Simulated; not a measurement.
## Ca (Im-3m, 1 atom in the cell): vibrational entropy S against temperature, fitted and tested on a withheld row

This is not the structure that Ca takes at ambient pressure and room temperature (fcc); it is a model or a phase of other conditions.

The database entry behind the starting cell lists a temperature of 740 K, so it need not match the best structure at ambient conditions.

System: Ca (Im-3m, 1 atom in the cell), 1 Ca in the cell. Cell as run: a = 3.743, b = 3.743, c = 3.743 Å, angles 109.5, 109.5, 109.5°, 1 atoms. From the study “Ca (Im-3m, 1 atom in the cell): from the cell to its phonons”.

Method: DFT PBEsol, scalar-relativistic, plane waves, PAW. Settings shared by all rows: cutoff 420 eV, 12×12×12 k-mesh, 4×4×4 q-mesh, Methfessel-Paxton occupations, smearing width 0.15 eV. These are harmonic frequencies at zero temperature: anharmonic shifts, linewidths and thermal expansion are left out.

Harmonic thermodynamic functions per atom, from the density of states. Interpolated from a 4×4×4 q mesh.

Computed values, one withheld:

```
temperature (K)  vibrational entropy S (J/mol-atom/K)
              0                                  0.00
             50                                  6.71
            100                                 17.93
            200                                 33.21
            300                                 42.92
            400                                     ?
            500                                 55.45
            600                                 59.96
            700                                 63.79
            800                                 67.10
            900                                 70.03
           1000                                 72.65
```

**Question.** Fit the rows given and predict the vibrational entropy S at temperature = 400 K.

**Law.** At high temperature the harmonic entropy is S = 3R [ln(T/θ₀) + 1] + b/T², with kθ₀ the geometric mean of ħω, so S − 3R ln T is a straight line in 1/T² (3R = 24.943 J/(mol K), T in K). Only rows from 300 K up are used. In symbols, S − 3R ln T = c0 + c1 (10⁴/T²), with vibrational entropy S in J/mol-atom/K.

**Fit.** Least squares on 7 rows: the means are 0.0338953 for 10⁴/T² and -99.581 for S − 3R ln T; the sums about the means are Sxx = 0.00758787 and Sxy = 0.0225269. So c1 = Sxy/Sxx = 2.9688 and c0 = -99.581 − c1 × 0.0338953 = -99.6817.

```
temperature (K)    10⁴/T²  S − 3R ln T  computed     fit  computed − fit
            300   0.11111     -99.3517     42.92  42.920           0.000
            500      0.04     -99.5635     55.45  55.451          -0.001
            600  0.027778     -99.6012     59.96  59.962          -0.002
            700  0.020408     -99.6162     63.79  63.785           0.005
            800  0.015625     -99.6369     67.10  67.102          -0.002
            900  0.012346     -99.6449     70.03  70.030           0.000
           1000      0.01     -99.6529     72.65  72.651          -0.001
```

The intercept is 3R (1 − ln θ₀), so θ₀ = exp(1 − c0/3R) = 148 K, or 103 cm⁻¹.

**Prediction.** At temperature = 400 K, 10⁴/T² = 0.0625, the fit gives S − 3R ln T = -99.4962, so the law predicts 49.951 J/mol-atom/K. The computed value is 49.96 J/mol-atom/K, 0.009 above the prediction (under 0.1 % of it). The row lies between fitted rows, so this is an interpolation.

Measured cost: 52 s on 4 threads of Arm Neoverse V2, shared host (DFPT phonons, PBEsol, Ca, 1 atom, k-mesh 12×12×12, cutoff 420 eV, q-mesh 4×4×4).

[Logs are printed without paths, hosts, clocks, repeated set-up lines and the standing remarks that a program may print on its own settings, such as how far it seeks lower states.]

[Hosts, paths, dates, database ids (printed as entryN), source tags and the programs' standing remarks are cut or masked in the printed files.]
